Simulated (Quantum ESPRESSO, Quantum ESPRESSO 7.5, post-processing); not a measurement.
# Tuning the work function of Pb(100)

Which overlayers raise and which lower the work function of Pb(100), and does electronegativity predict it?

Calculated with Quantum ESPRESSO 7.5; plane-wave DFT, LDA, GBRV ultrasoft pseudopotentials (geometry by pw.x at PBE, GBRV ultrasoft).

The experiments to compare with:

For Pb (polycrystalline sample, no single face), “Anisotropic work function of elemental crystals” (2019, arxiv:1902.07811) quotes earlier work: work function, loosely compared (polycrystalline sample, no single face) 4.25 eV.

### Step 1. The starting structure

The cell holds 5 atoms: 5 Pb. Cell: a = 3.500 Å, b = 3.500 Å, c = 25.900 Å, α = 90.0°, β = 90.0°, γ = 90.0°. It derives from Pb. Vacuum lies along c.

As a file:

```cif
data_structure
_symmetry_space_group_name_H-M 'P 1'
_symmetry_Int_Tables_number 1
_cell_length_a 3.5002
_cell_length_b 3.5002
_cell_length_c 25.9000
_cell_angle_alpha 90.000
_cell_angle_beta 90.000
_cell_angle_gamma 90.000
_cell_volume 317.31
loop_
_atom_site_label
_atom_site_type_symbol
_atom_site_fract_x
_atom_site_fract_y
_atom_site_fract_z
_atom_site_occupancy
Pb1 Pb 0.00000 0.00000 0.30888 1
Pb2 Pb 0.50000 0.50000 0.40444 1
Pb3 Pb 0.00000 0.00000 0.50000 1
Pb4 Pb 0.50000 0.50000 0.59556 1
Pb5 Pb 0.00000 0.00000 0.69112 1
```

This is the clean slab. Each overlayer is one atom a surface cell, set on the top site and held there by symmetry.

### Step 2. Relaxation with pw.x, clean face, with nosym = False

A first try, with the settings that serve most slabs.

Contents of clean.relax.try.in:

```
&control
  prefix = 'clean.relax'
  outdir = './out'
  pseudo_dir = './pseudo'
  nstep = 40
  forc_conv_thr = 0.001
  calculation = 'relax'
/
&system
  ibrav = 0
  nat = 5
  ntyp = 1
  ecutwfc = 40
  ecutrho = 200
  occupations = 'smearing'
  smearing = 'mv'
  degauss = 0.02
/
&electrons
  conv_thr = 1e-07
  mixing_beta = 0.4
  electron_maxstep = 120
  mixing_mode = 'local-TF'
/
&ions
/
ATOMIC_SPECIES
  Pb  207.2000  pb_pbe_v1.uspp.F.UPF
CELL_PARAMETERS angstrom
  3.50017856687341 0.00000000000000 0.00000000000000
  0.00000000000000 3.50017856687341 0.00000000000000
  0.00000000000000 0.00000000000000 25.90000000000000
ATOMIC_POSITIONS crystal
  Pb  0.000000000000 0.000000000000 0.308880308880 0 0 0
  Pb  0.500000000000 0.500000000000 0.404440154440 0 0 0
  Pb  0.000000000000 0.000000000000 0.500000000000 0 0 0
  Pb  0.500000000000 0.500000000000 0.595559845560
  Pb  0.000000000000 0.000000000000 0.691119691120
K_POINTS automatic
  8 8 1 0 0 0
```

Launch:

```bash
> OMP_NUM_THREADS=1 mpirun -n 8 pw.x -nk 4 -in clean.relax.try.in > clean.relax.try.out
```

Planned after this: relaxation with pw.x, clean face; ground state, clean face; projections on atomic orbitals, clean face; relaxation with pw.x, O overlayer; ground state, O overlayer; projections on atomic orbitals, O overlayer; relaxation with pw.x, S overlayer; self-consistent run, S overlayer; projected density of states, S overlayer; relaxation with pw.x, Se overlayer; self-consistent run, Se overlayer; projected density of states, Se overlayer; relaxing the ions, Te overlayer; self-consistent run, Te overlayer; projections on atomic orbitals, Te overlayer; the series side by side; the arithmetic. Settings of the main run: cutoff 40 Ry, smearing, Marzari-Vanderbilt smearing, smearing width 0.02 Ry, assume isolated esm, esm bc bc1, SCF threshold 1.00e-7 Ry, gbrv-lda-1.5 potentials, 8×8×1 k-mesh, mpi ranks 8, pools 4, omp threads 1, overlayer clean.

What does the calculation give for the work function of the clean face, change under O and change under Te?

On a clean face of 4.08 eV the changes run from +1.15 eV (Te) to +5.27 eV (O) (LDA, GBRV ultrasoft). The changes follow electronegativity: the more electronegative the overlayer, the higher the work function. The bare face moves by 0.16 eV over the row; it should not move at all, so the changes above are uncertain by about as much.

| Quantity | Value |
| --- | --- |
| work function of the clean face | 4.08 eV |
| change under O | +5.27 eV |
| change under S | +2.52 eV |
| change under Se | +1.94 eV |
| change under Te | +1.15 eV |

Full 1×1 monolayers on one site are model structures; at this coverage neighbours depolarise each other, and real layers may take other sites or reconstruct. The upper layers were relaxed under PBE at the tabulated lattice constant. Spin-orbit coupling is left out; depending on the atoms that carry the levels of interest, it can split and shift them by tenths of an eV to an eV or more.

Comparison with the measured values:

| quantity | measured | LDA, GBRV ultrasoft, clean |
| --- | --- | --- |
| work function, loosely compared (polycrystalline sample, no single face) (eV) | 4.25 | 4.08 (-0.17 eV) |

Measured values from arxiv:1902.07811 (2019).

Verdict: The work function, set beside that of the polycrystal, is off by -0.17 eV. A polycrystal averages over faces, so this is a loose comparison.

Measured cost of this study's runs, whether or not they are used above, all on 8 MPI ranks of Arm Neoverse V2, shared host:

| program | run | level | formula | atoms | k-mesh | cutoff | runs | wall time |
| --- | --- | --- | --- | --- | --- | --- | --- | --- |
| Quantum ESPRESSO's pw.x | relaxation of atoms (ended with an error) | PBE | Pb | 5 | 8×8×1 | – | 1 | 26 s |
| Quantum ESPRESSO's pw.x | relaxation of atoms | PBE | various | 5 to 6 | 8×8×1 | 40 Ry | 5 | 7.7 to 11 min each |
| Quantum ESPRESSO's pw.x | SCF | LDA | various | 5 to 6 | 8×8×1 | 40 Ry | 5 | 71 s to 2.2 min each |
| Quantum ESPRESSO's projwfc.x | projections | LDA | various | 5 to 6 | – | – | 5 | 1.2 s each |

Each time is that of one step. Some steps read the files of earlier runs, which need not all be listed here.

[Logs are printed without paths, hosts, clocks, repeated set-up lines and the standing remarks that a program may print on its own settings, such as how far it seeks lower states.]

[Hosts, paths, dates, database ids (printed as entryN), source tags and the programs' standing remarks are cut or masked in the printed files.]

[Maps of the electrostatic potential energy from the unnamed code leave out the sawtooth potential of an applied field or a dipole correction, so their vacuum need not be flat; planar profiles and work functions include it.]
